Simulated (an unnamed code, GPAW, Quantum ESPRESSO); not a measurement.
**Bands by layer and vacuum level of bilayer T-MgBr2**

Aim: the bands that angle-resolved photoemission would see on bilayer T-MgBr2, and the vacuum level.

Method: DFT, PBEsol, plane-wave PAW, default files, scalar-relativistic, in the first sound run; inputs show where later runs differ, in the unnamed code, Quantum ESPRESSO 7.5 and GPAW 26.7.0.

The database entry behind the starting cell has ideal inner coordinates that were not refined, so it need not match the best structure at ambient conditions.

## Step 1: Set-up

It takes space group P-3m1 (No. 164, trigonal). Conventional cell: a = 3.810 Å, b = 3.810 Å, c = 6.260 Å, α = 90.00°, β = 90.00°, γ = 120.00°. Nearest to Br lie 3 Mg at 2.70 Å. Nearest to Mg lie 6 Br at 2.70 Å. Farther neighbours and most contacts between anions are not listed.

## Step 2: The crystal that the slab is cut from

The crystal itself, as given and without relaxation, is the reference for what the surface changes.

File input.yaml:

```yaml
crystal:
  lattice:
    - [3.81, 0.0, 0.0]
    - [-1.905, 3.2995567884, 0.0]
    - [0.0, 0.0, 6.26]
  atoms:
    - { symbol: Br, position: [0.6666666667, 0.3333333333, 0.75] }
    - { symbol: Br, position: [0.3333333333, 0.6666666667, 0.25] }
    - { symbol: Mg, position: [0.0, 0.0, 0.0] }
kpoints:
  mp_grid: { grid: [6, 6, 4] }
scf:
  occupations: { method: fermi_dirac, width: 0.02 }
  n_extra_bands: 4
hamiltonian:
  xc: pbesol
  pseudopotentials: { kind: paw }
output:
  forces: true
  stress: true
```

Started as:

```sh
$ dft run input.yaml --threads 8 --pin off --max-ram 14336MiB --backend cpu --events-out ev --progress --plain --runs-dir out
```

Numbers of over 12 decimals in the logs are rounded to 6 here.

Log:

```text
scf.n_extra_bands = 4 over 12 filled bands (N_el = 24.0): the run solves 16 bands
Engine: dft, x86_64-unknown-linux-gnu
Pseudopotentials: kind: paw
Pseudopotential: Br, paw, valence charge 7, recommended cutoff 420 eV (normal), Br.paw
Pseudopotential: Mg, paw, valence charge 10, recommended cutoff 420 eV (normal), Mg.paw
Functional definition: PBEsol
  exchange = pbesol_x
  correlation = pbesol_c
Crystal: 3 atoms, lattice volume = 78.696 Å³
Basis set: ecut = 420 eV, 1521 PW (Γ), exchange–correlation on 54×54×90 points (8 copies of the dense FFT grid, shifted against one another)
Bands: 16, of which v1, the nominal top of the filled ones, is band 12 counted from 1 (11 counted from 0)
Symmetry: 12 space group operations
Space group: P-3m1 (ITA 164), of the structure as read, at distance tolerance 4.3e-5 Å
k-points: 24 of 144
Non-local potential: Br, projectors of the file, l = 0: 2, l = 1: 2, l = 2: 2
Non-local potential: Mg, projectors of the file, l = 0: 3, l = 1: 2, l = 2: 1
PAW form: soft (Blöchl's): semilocal exchange-correlation on the pseudo side does not see the compensation charge
PAW frozen core: Br, regenerated for the run's functional, and the local potential with it (the file was generated under x = pbe(κ = 0.804, μ = 0.219515), c = pbe(β = 0.066725))
PAW frozen core: Mg, regenerated for the run's functional, and the local potential with it (the file was generated under x = pbe(κ = 0.804, μ = 0.219515), c = pbe(β = 0.066725))
PAW one-centre angular grid: Br, 110 points (default); XC on 64 Gauss nodes
PAW one-centre angular grid: Mg, 110 points (default); XC on 64 Gauss nodes
Initial density: superposition of atomic densities (neutral atoms: chi_scale 0, normalization atom), corrected by the library's trained network
Initial wavefunctions: pseudopotential atomic-orbital guess
Functional: x = pbesol(κ = 0.804, μ = 0.123457), c = pbesol(β = 0.046)
SCF iter   1: F=—  HF=-7389.487327 eV  |F-HF|=—  |Δ(HF+E_count)|=         —  Δρ=2.03e-3  dr2=3.77e-3  ethr=1.77e-3  ⟨swp⟩=8.2  Hψ=2290  notcnv=0
preconditioner: auto → Resta (q_TF=auto, 2.238 Å⁻¹)  ε∞=3.1  [insulator: Δε(μ)=4.102 eV  Ē_g=11.689 eV  σ=0.020 eV  W_gap=1.00  n_scr=22 (ndim 8)  ℏωp=16.7 eV  f_vac=0.025  D(μ)=0.00/eV (n_scr^D=0)  ε∞_Penn≈3.1]
SCF iter   2: F=—  HF=-7389.486240 eV  |F-HF|=—  |Δ(HF+E_count)|=   1.09e-3  Δρ=1.05e-3  dr2=1.10e-3  ethr=1.57e-5  ⟨swp⟩=2.5  Hψ=917  notcnv=0
SCF iter   3: F=—  HF=-7389.486169 eV  |F-HF|=—  |Δ(HF+E_count)|=   7.13e-5  Δρ=2.39e-4  dr2=3.64e-5  ethr=4.58e-6  ⟨swp⟩=2.0  Hψ=574  notcnv=0
SCF iter   4: F=—  HF=-7389.486164 eV  |F-HF|=—  |Δ(HF+E_count)|=   4.73e-6  Δρ=7.09e-5  dr2=4.93e-6  ethr=1.52e-7  ⟨swp⟩=2.0  Hψ=567  notcnv=0
SCF iter   5: F=—  HF=-7389.486168 eV  |F-HF|=—  |Δ(HF+E_count)|=   3.63e-6  Δρ=1.23e-5  dr2=2.09e-7  ethr=2.05e-8  ⟨swp⟩=2.0  Hψ=556  notcnv=0
SCF iter   6: F=-7389.486168 eV  HF=-7389.486168 eV  |F-HF|=3.62e-8  |Δ(HF+E_count)|=   3.35e-7  Δρ=3.91e-6  dr2=1.42e-8  ethr=4.17e-10  ⟨swp⟩=5.0  Hψ=1440  notcnv=0
SCF 1 converged in 6 iterations: F = -7389.486168 eV  dr2 = 1.42e-8
  greatest PAW one-centre occupation: 1.000 electrons in one spin orbital (limit 2), on the Mg atom at site 2 (counted from 0), in its partial waves of l = 0
SCF converged after 6 iterations
Free energy (F): -7389.486168 eV
Harris-Foulkes:  -7389.486168 eV  (|F-HF|=3.62e-8)
Internal energy: -7389.486168 eV  (E = F + TS)
E sigma→0 (E₀):  -7389.486168 eV
Fermi energy:    4.846143 eV
--- Per-component energies (eV) ---
  E_band       = -398.724404
  E_kinetic    = 343.345525
  E_local      = -2330.592517  (includes V_loc(G=0)·N_el)
  E_nonlocal   = 237.270877
  E_hartree    = 824.067083
  E_xc         = -552.357934
  E_vxc        = -245.696945  (∫ρ·V_xc dr)
  E_paw        = -4687.490327  (= ΣΔE_a)
  E_vpaw       = -51.186487  (= ΣTr[D̂ρ^β])
  E_aug_tail   = -0.000007  (compensation charges beyond the density's cutoff)
  E_ewald      = -1223.972271
  E_core_change = 0.243403  (= ΣΔE_core)
  E_smearing   = -0.000000  (= −TS)
  E_closure    = 0.000000  (closes the sum)
  Σ components = -7389.486168   (vs F -7389.486168, Δ=0.00e0)
--- Forces (eV/Å), atoms counted from 1 ---
  atom   1  Br    -0.00000000    -0.00000000     0.40013793
  atom   2  Br     0.00000000     0.00000000    -0.40013793
  atom   3  Mg    -0.00000000     0.00000000     0.00000000
  max |Σ_I F_I| component: 1.85e-17 eV/Å
--- Stress (GPa, compression-positive) ---
       -0.618537       0.000000       0.000000
        0.000000      -0.618537       0.000000
        0.000000       0.000000      -1.535859
  P = ⅓ Tr σ = -0.9243 GPa (-9.243 kbar)
```

The job ended after 1.5 s (8 threads of AMD EPYC 7B13 (Zen 3), shared host; peak memory 0.43 GiB; 2.8 s of CPU time).

Numbers from this step:

```yaml
free_energy: -7389.4862 eV
fermi_energy: 4.846 eV
gap_by_band_count: 4.118 eV
symmetry_operations: 12
pressure: -0.9243 GPa
```

Forces of up to 0.40 eV/Å remain, so this geometry is not at rest at this level.

## Step 3: Relaxing the atoms

System of this step: MgBr2. The cell holds 6 atoms: 4 Br and 2 Mg. Its edges and angles: a = 3.810 Å, b = 3.810 Å, c = 24.390 Å, α = 90.0°, β = 90.0°, γ = 120.0°. It derives from MgBr2. How the cell was made: sheets cut from a layered crystal; 2 sheets. Regions: L1, 1 atom (1 Br); L2, 1 atom (1 Mg); L3, 1 atom (1 Br); rest, 3 atoms (2 Br and 1 Mg). Vacuum lies along c.

The cut or typed positions aren't at rest, and spectra shift with geometry, so the relaxation comes first. A dispersion term is on, which sets the spacing of the sheets.

File input.yaml:

```yaml
crystal:
  lattice:
    - [3.81, 0.0, 0.0]
    - [-1.905, 3.299556788, 0.0]
    - [0.0, 0.0, 24.39]
  atoms:
    - { symbol: Br, position: [0.333333333, 0.666666667, 0.692496925] }
    - { symbol: Mg, position: [0.0, 0.0, 0.628331283] }
    - { symbol: Br, position: [0.666666667, 0.333333333, 0.564165642] }
    - { symbol: Br, position: [0.333333333, 0.666666667, 0.435834358] }
    - { symbol: Mg, position: [0.0, 0.0, 0.371668717] }
    - { symbol: Br, position: [0.666666667, 0.333333333, 0.307503075] }
kpoints:
  mp_grid: { grid: [6, 6, 1] }
scf:
  occupations: { method: fermi_dirac, width: 0.02 }
  n_extra_bands: 8
hamiltonian:
  xc: pbesol
  pseudopotentials: { kind: paw }
  dispersion: d3bj
output:
  forces: true
  write_potential: true
  volumetric_format: []
relax:
  f_tol: 0.03
  max_steps: 45
```

Log:

```text
[...]
Crystal: 6 atoms, lattice volume = 306.614 Å³
Basis set: ecut = 420 eV, 5973 PW (Γ), exchange–correlation on 54×54×360 points (8 copies of the dense FFT grid, shifted against one another)
Bands: 32, of which v1, the nominal top of the filled ones, is band 24 counted from 1 (23 counted from 0)
Symmetry: 12 space group operations
[...]
k-points: 7 of 36
[...]
SCF iter   1: F=—  HF=-14780.092651 eV  |F-HF|=—  |Δ(HF+E_count)|=         —  Δρ=1.42e-3  dr2=6.59e-3  ethr=1.77e-3  ⟨swp⟩=13.9  Hψ=1490  notcnv=0
[...]
SCF iter   6: F=-14780.091295 eV  HF=-14780.091295 eV  |F-HF|=4.81e-8  |Δ(HF+E_count)|=   7.99e-7  Δρ=3.28e-6  dr2=3.79e-8  ethr=3.23e-9  ⟨swp⟩=9.0  Hψ=1710  notcnv=0
SCF 1 converged in 6 iterations: F = -14780.091295 eV  dr2 = 3.79e-8
[...]
relax step   1: F+E_penalty+E_count = -14780.09129470 eV  Δ(F+E_penalty+E_count) = +0.000e0 eV  max|allowed force component| = 3.808e-1 eV/Å  Δτ_max = 0.0000 Å  (6 SCF iters, dr2 threshold 2.25e-5 eV, accepted)
[...]
iter 1 solved again at ethr=1.40e-4 eV; its pass at ethr=3.10e-3 eV (dr2=6.72e-2 eV) is discarded
SCF iter   1: F=—  HF=-14780.126278 eV  |F-HF|=—  |Δ(HF+E_count)|=         —  Δρ=3.54e-3  dr2=8.16e-2  ethr=1.40e-4  ⟨swp⟩=2.0  Hψ=1007  notcnv=0  defer=22
eigensolver tolerance schedule calibrated: the retry pair's looser diagonalisation under-reported the residual by θ = 0.18 (0.13/decade); ethr = c·dr2/N_el runs at the constant in force after the calibration composes with the one it found (an armed cap, an earlier calibration), c = 5.8e-2
[...]
SCF iter   2: F=—  HF=-14780.105789 eV  |F-HF|=—  |Δ(HF+E_count)|=   2.05e-2  Δρ=1.56e-3  dr2=7.40e-3  ethr=9.92e-5  ⟨swp⟩=3.1  Hψ=346  notcnv=0  defer=22
[...]
SCF iter   5: F=-14780.104177 eV  HF=-14780.104178 eV  |F-HF|=1.72e-6  |Δ(HF+E_count)|=   8.02e-6  Δρ=4.36e-5  dr2=8.80e-6  ethr=1.10e-8  ⟨swp⟩=12.9  Hψ=2162  notcnv=0
SCF 2 converged in 5 iterations: F = -14780.104177 eV  dr2 = 8.80e-6
relax step   2: F+E_penalty+E_count = -14780.10417662 eV  Δ(F+E_penalty+E_count) = -1.288e-2 eV  max|allowed force component| = 4.045e-1 eV/Å  Δτ_max = 0.1914 Å  (5 SCF iters, dr2 threshold 9.06e-6 eV, accepted)
SCF iter   1: F=—  HF=-14780.144684 eV  |F-HF|=—  |Δ(HF+E_count)|=         —  Δρ=3.36e-3  dr2=3.97e-2  ethr=1.79e-3  ⟨swp⟩=6.1  Hψ=814  notcnv=0  defer=5
[...]
SCF iter   5: F=-14780.142068 eV  HF=-14780.142068 eV  |F-HF|=4.94e-7  |Δ(HF+E_count)|=   1.13e-5  Δρ=4.01e-5  dr2=4.16e-6  ethr=2.13e-8  ⟨swp⟩=12.9  Hψ=2132  notcnv=0
SCF 3 converged in 5 iterations: F = -14780.142068 eV  dr2 = 4.16e-6
relax step   3: F+E_penalty+E_count = -14780.14206772 eV  Δ(F+E_penalty+E_count) = -3.789e-2 eV  max|allowed force component| = 6.803e-2 eV/Å  Δτ_max = 0.1707 Å  (5 SCF iters, dr2 threshold 1.02e-5 eV, accepted)
[...]
relax step   4: F+E_penalty+E_count = -14780.14690485 eV  Δ(F+E_penalty+E_count) = -4.837e-3 eV  max|allowed force component| = 1.711e-2 eV/Å  Δτ_max = 0.0425 Å  (6 SCF iters, accepted)
SCF iter   1: F=—  HF=-14780.148100 eV  |F-HF|=—  |Δ(HF+E_count)|=         —  Δρ=7.90e-4  dr2=1.79e-3  ethr=3.51e-5  ⟨swp⟩=6.1  Hψ=713  notcnv=0  defer=21
[...]
SCF iter   6: F=-14780.148001 eV  HF=-14780.148001 eV  |F-HF|=1.69e-10  |Δ(HF+E_count)|=   3.30e-8  Δρ=8.38e-7  dr2=2.58e-9  ethr=2.03e-10  ⟨swp⟩=8.0  Hψ=1480  notcnv=0
SCF 5 converged in 6 iterations: F = -14780.148001 eV  dr2 = 2.58e-9
relax step   5: F+E_penalty+E_count = -14780.14800133 eV  Δ(F+E_penalty+E_count) = -1.096e-3 eV  max|allowed force component| = 9.256e-3 eV/Å  Δτ_max = 0.0328 Å  (6 SCF iters, accepted)
NSCF: frozen V_eff on 7 k-points
the band table was solved once a step of the walk had ended and its energy, with any forces and stress, was formed, with the checks that follow a solve (1446 applications of the Hamiltonian). They found nothing against the state; the energy, forces and stress were not computed again (output.eigenvalues in the input reference)
SCF converged after 6 iterations
Free energy (F): -14780.148001 eV
[...]
Internal energy: -14780.148001 eV  (E = F + TS)
E sigma→0 (E₀):  -14780.148001 eV
Fermi energy:    0.111035 eV
[...]
--- Forces (eV/Å), atoms counted from 1 ---
  atom   1  Br     0.00000000     0.00000000    -0.00472496
  atom   2  Mg     0.00000000     0.00000000     0.00203822
  atom   3  Br     0.00000000    -0.00000000     0.00925632
  atom   4  Br    -0.00000000     0.00000000    -0.00925632
  atom   5  Mg    -0.00000000    -0.00000000    -0.00203822
  atom   6  Br    -0.00000000    -0.00000000     0.00472496
  max |Σ_I F_I| component: 1.84e-17 eV/Å
--- Band table (eV; the first three rows and the last of 7) ---
  k-point 0: bands = [... 20 lower, -2.2821, -2.2821, -2.2224, -2.2224, 2.4211, 3.0506, 3.7362, 3.7384, ... 4 higher]
  k-point 1: bands = [... 20 lower, -2.7141, -2.3944, -2.2987, -2.2588, 3.4115, 3.7431, 4.5695, 4.6020, ... 4 higher]
  k-point 2: bands = [... 20 lower, -2.7483, -2.6429, -2.5362, -2.5063, 3.4931, 3.7361, 4.3280, 4.6489, ... 4 higher]
  k-point 6: bands = [... 20 lower, -3.1186, -3.1186, -2.7059, -2.7059, 3.8996, 4.4490, 5.5518, 5.5518, ... 4 higher]
--- Relaxed structure (5 steps of the walk, 5 accepted, 0 SCFs on fresh bases) ---
  F+E_penalty+E_count = -14780.14800133 eV   max|allowed force component| = 9.256e-3 eV/Å
  atoms:
    - { symbol: Br, position: [0.333333, 0.666667, 0.685047] }
    - { symbol: Mg, position: [-2.2611799685274968e-18, 0, 0.623559] }
    - { symbol: Br, position: [0.666667, 0.333333, 0.562340] }
    - { symbol: Br, position: [0.333333, 0.666667, 0.437660] }
    - { symbol: Mg, position: [2.2611799685274976e-18, 0, 0.376441] }
    - { symbol: Br, position: [0.666667, 0.333333, 0.314953] }
```

Wall time 2.9 s (8 threads); peak memory 0.73 GiB; 18 s of CPU time.

Relaxation path:

```tsv
step	energy less that of the first step (eV)	largest force component (eV/Å)
1	0.0000	0.3808
2	-0.0129	0.4045
3	-0.0508	0.0680
4	-0.0556	0.0171
5	-0.0567	0.0093
```

Forces are held to the 12 operations that the run works with; a distortion that breaks them can't arise in this run.

The atoms that moved most (Å):

```tsv
atom	dx	dy	dz	length
Br6	0.000	0.000	0.182	0.182
Br1	0.000	0.000	-0.182	0.182
Mg2	0.000	0.000	-0.116	0.116
Mg5	0.000	0.000	0.116	0.116
Br4	0.000	0.000	0.045	0.045
Br3	0.000	0.000	-0.045	0.045
```

Final coordinates:

```xyz
6
Lattice="3.8100 0.0000 0.0000 -1.9050 3.2996 0.0000 0.0000 0.0000 24.3900" Properties=species:S:1:pos:R:3
Br    0.0000    2.1997   16.7083
Mg    0.0000    0.0000   15.2086
Br    1.9050    1.0999   13.7155
Br    0.0000    2.1997   10.6745
Mg    0.0000    0.0000    9.1814
Br    1.9050    1.0999    7.6817
```

This step gave:

- free energy: -14780.1480 eV
- Fermi energy: 0.1110 eV
- gap on the k-mesh: 4.643 eV
- ionisation potential, upper face: 7.335 eV
- upper vacuum level less the lowest empty level (Kohn–Sham affinity): 2.692 eV
- ionisation potential, lower face: 7.335 eV

The relaxation ends 9.5 meV an atom lower, with a largest force component of 0.0093 eV/Å.

## Step 4: Bands by layer

This is the main run. States are solved along the surface zone's path and weighed by where they lie along the normal, since photoemission sees the top layers.

File input.yaml:

```yaml
crystal:
  lattice:
    - [3.8099999998, 0.0, 0.0]
    - [-1.9049999999, 3.2995567882, 0.0]
    - [0.0, 0.0, 24.39]
  atoms:
    - { symbol: Br, position: [0.3333333333, 0.6666666667, 0.685046659] }
    - { symbol: Mg, position: [0.0, 0.0, 0.6235589654] }
    - { symbol: Br, position: [0.6666666667, 0.3333333333, 0.5623396977] }
    - { symbol: Br, position: [0.3333333333, 0.6666666667, 0.4376603023] }
    - { symbol: Mg, position: [0.0, 0.0, 0.3764410346] }
    - { symbol: Br, position: [0.6666666667, 0.3333333333, 0.314953341] }
kpoints:
  mp_grid: { grid: [12, 12, 1] }
scf:
  occupations: { method: fermi_dirac, width: 0.02 }
  n_extra_bands: 10
hamiltonian:
  xc: pbesol
  pseudopotentials: { kind: paw }
output:
  forces: true
  write_potential: true
  volumetric_format: []
  efg: { contact_densities: true }
  dos:
    projected: true
    de: 0.05
    e_range: [-30, 12]
    method: { smearing: { sigma: 0.12, scheme: gaussian } }
  eigenstates:
    kpoints:
      - [0.33333333, 0.33333333, 0.0]
      - [0.31666667, 0.31666667, 0.0]
      - [0.3, 0.3, 0.0]
      - [0.28333333, 0.28333333, 0.0]
      - [0.26666667, 0.26666667, 0.0]
      - [0.25, 0.25, 0.0]
      # [... 40 more points ...]
      - [0.36666667, 0.26666667, 0.0]
      - [0.35, 0.3, 0.0]
    e_range: [-8.0, 6.0]
    unfold:
      supercell_matrix: [[1, 0, 0], [0, 1, 0], [0, 0, 1]]
      layers:
        axis: 3
        edges: [0.150951, 0.407051, 0.407902, 0.592098, 0.592949, 0.849048]
```

Log:

```text
[...]
Crystal: 6 atoms, lattice volume = 306.614 Å³
Basis set: ecut = 420 eV, 5973 PW (Γ), exchange–correlation on 54×54×360 points (8 copies of the dense FFT grid, shifted against one another)
Bands: 34, of which v1, the nominal top of the filled ones, is band 24 counted from 1 (23 counted from 0)
Symmetry: 12 space group operations
[...]
k-points: 19 of 144
[...]
SCF iter   1: F=—  HF=-14779.002588 eV  |F-HF|=—  |Δ(HF+E_count)|=         —  Δρ=1.41e-3  dr2=6.20e-3  ethr=1.77e-3  ⟨swp⟩=12.0  Hψ=4240  notcnv=0  defer=3
[...]
SCF iter   7: F=-14779.002724 eV  HF=-14779.002724 eV  |F-HF|=1.53e-9  |Δ(HF+E_count)|=   1.67e-8  Δρ=1.86e-6  dr2=2.22e-8  ethr=2.08e-10  ⟨swp⟩=23.4  Hψ=5758  notcnv=0
SCF 1 converged in 7 iterations: F = -14779.002724 eV  dr2 = 2.22e-8
[...]
SCF converged after 7 iterations
Free energy (F): -14779.002724 eV
[...]
Internal energy: -14779.002724 eV  (E = F + TS)
E sigma→0 (E₀):  -14779.002724 eV
Fermi energy:    0.126350 eV
[...]
--- Forces (eV/Å), atoms counted from 1 ---
  atom   1  Br    -0.00000000     0.00000000     0.04551026
  atom   2  Mg     0.00000000     0.00000000     0.04308902
  atom   3  Br     0.00000000    -0.00000000     0.03403862
  atom   4  Br     0.00000000     0.00000000    -0.03403862
  atom   5  Mg    -0.00000000    -0.00000000    -0.04308902
  atom   6  Br    -0.00000000    -0.00000000    -0.04551026
  max |Σ_I F_I| component: 1.39e-17 eV/Å
--- PAW observables at the nuclei: V_zz in 10²¹ V/m², potentials from the cell's mean, atoms counted from 1 ---
  atom   1  Br V_zz =    -3.410805   η = 0.0000   by run symmetry: allowed
            electrostatic potential = -4900.422892 V   contact ρ = 292711.345984 e/Å³
  atom   2  Mg V_zz =    +0.112188   η = 0.0000   by run symmetry: allowed
            electrostatic potential = -1093.195526 V   contact ρ = 7762.074348 e/Å³
  atom   3  Br V_zz =    -3.678439   η = 0.0000   by run symmetry: allowed
            electrostatic potential = -4900.392437 V   contact ρ = 292711.956909 e/Å³
  atom   4  Br V_zz =    -3.678439   η = 0.0000   by run symmetry: allowed
            electrostatic potential = -4900.392437 V   contact ρ = 292711.956909 e/Å³
  atom   5  Mg V_zz =    +0.112188   η = 0.0000   by run symmetry: allowed
            electrostatic potential = -1093.195526 V   contact ρ = 7762.074348 e/Å³
  atom   6  Br V_zz =    -3.410805   η = 0.0000   by run symmetry: allowed
            electrostatic potential = -4900.422892 V   contact ρ = 292711.345984 e/Å³
--- Band table (eV; the first three rows and the last of 19) ---
  k-point 0: bands = [... 20 lower, -2.2825, -2.2825, -2.2228, -2.2228, 2.4208, 3.0504, 3.7359, 3.7381, ... 6 higher]
  k-point 1: bands = [... 20 lower, -2.4548, -2.3100, -2.2386, -2.2258, 2.7370, 3.2890, 4.0319, 4.0372, ... 6 higher]
  k-point 2: bands = [... 20 lower, -2.7145, -2.3948, -2.2992, -2.2593, 3.4112, 3.7429, 4.5692, 4.6018, ... 6 higher]
  k-point 18: bands = [... 20 lower, -3.1190, -3.1190, -2.7063, -2.7063, 3.8994, 4.4488, 5.5515, 5.5515, ... 6 higher]
```

Elapsed: 4.8 s, on 8 threads; peak memory 0.99 GiB; 31 s of CPU time.

This step gave:

- free energy: -14779.0027 eV
- Fermi energy: 0.1263 eV
- gap on the k-mesh: 4.644 eV
- zero of energy: valence-band maximum
- share of occupied states in no projected shell: 0.0117 of the occupied states in the window
- ionisation potential, upper face: 7.336 eV
- ionisation potential, lower face: 7.336 eV

A(k,E), total over k along the path and E. Zero: valence-band maximum.

Values in eV⁻¹, 12 rows by 16 columns, each cell a mean:
```
1.11 1.33 1.91 2.66 2.95 2.15 1.67 1.79 2.62 2.19 1.88 2.08 2.23 2.34 1.38 1.07
1.02 1.15 1.08 1.17 1.61 1.86 1.86 1.95 1.75 1.80 1.92 1.77 1.57 1.60 1.45 1.05
0.11 0.11 0.11 0.12 0.26 0.97 1.44 1.25 0.54 0.21 0.29 0.65 0.94 0.45 0.15 0.11
0.06 0.06 0.06 0.07 0.09 0.14 0.24 0.18 0.11 0.09 0.09 0.10 0.11 0.09 0.07 0.06
0.06 0.06 0.07 0.08 0.09 0.11 0.13 0.12 0.10 0.09 0.08 0.08 0.08 0.07 0.07 0.06
0.09 0.10 0.11 0.13 0.16 0.20 0.23 0.21 0.18 0.15 0.13 0.12 0.12 0.11 0.10 0.09
0.29 0.32 0.40 0.59 0.93 1.46 2.01 1.73 1.21 0.81 0.56 0.43 0.39 0.35 0.31 0.29
2.79 2.74 3.36 4.17 4.90 5.96 5.91 6.02 5.48 4.55 4.11 3.92 3.88 3.50 2.96 2.80
2.57 3.25 3.19 3.02 2.68 1.19 0.69 0.86 1.89 2.73 2.52 2.60 2.66 3.04 3.18 2.56
4.16 3.43 2.98 2.34 1.60 1.33 1.21 1.26 1.46 2.03 2.68 2.18 1.86 2.00 2.88 4.13
0.66 0.74 0.55 0.36 0.36 0.49 0.58 0.54 0.41 0.35 0.60 1.31 1.64 1.54 1.14 0.68
0.12 0.12 0.10 0.09 0.08 0.08 0.08 0.08 0.08 0.08 0.10 0.13 0.15 0.14 0.13 0.12
```
Columns: k along the path (Å⁻¹) from 0 to 2.60; rows upwards: E (eV) from -5.35 to 7.56.

[end of part 1 of 7]

[Logs are printed without paths, hosts, clocks, repeated set-up lines and the standing remarks that a program may print on its own settings, such as how far it seeks lower states.]

[Hosts, paths, dates, database ids (printed as entryN), source tags and the programs' standing remarks are cut or masked in the printed files.]

[Maps of the electrostatic potential energy from the unnamed code leave out the sawtooth potential of an applied field or a dipole correction, so their vacuum need not be flat; work functions include it.]
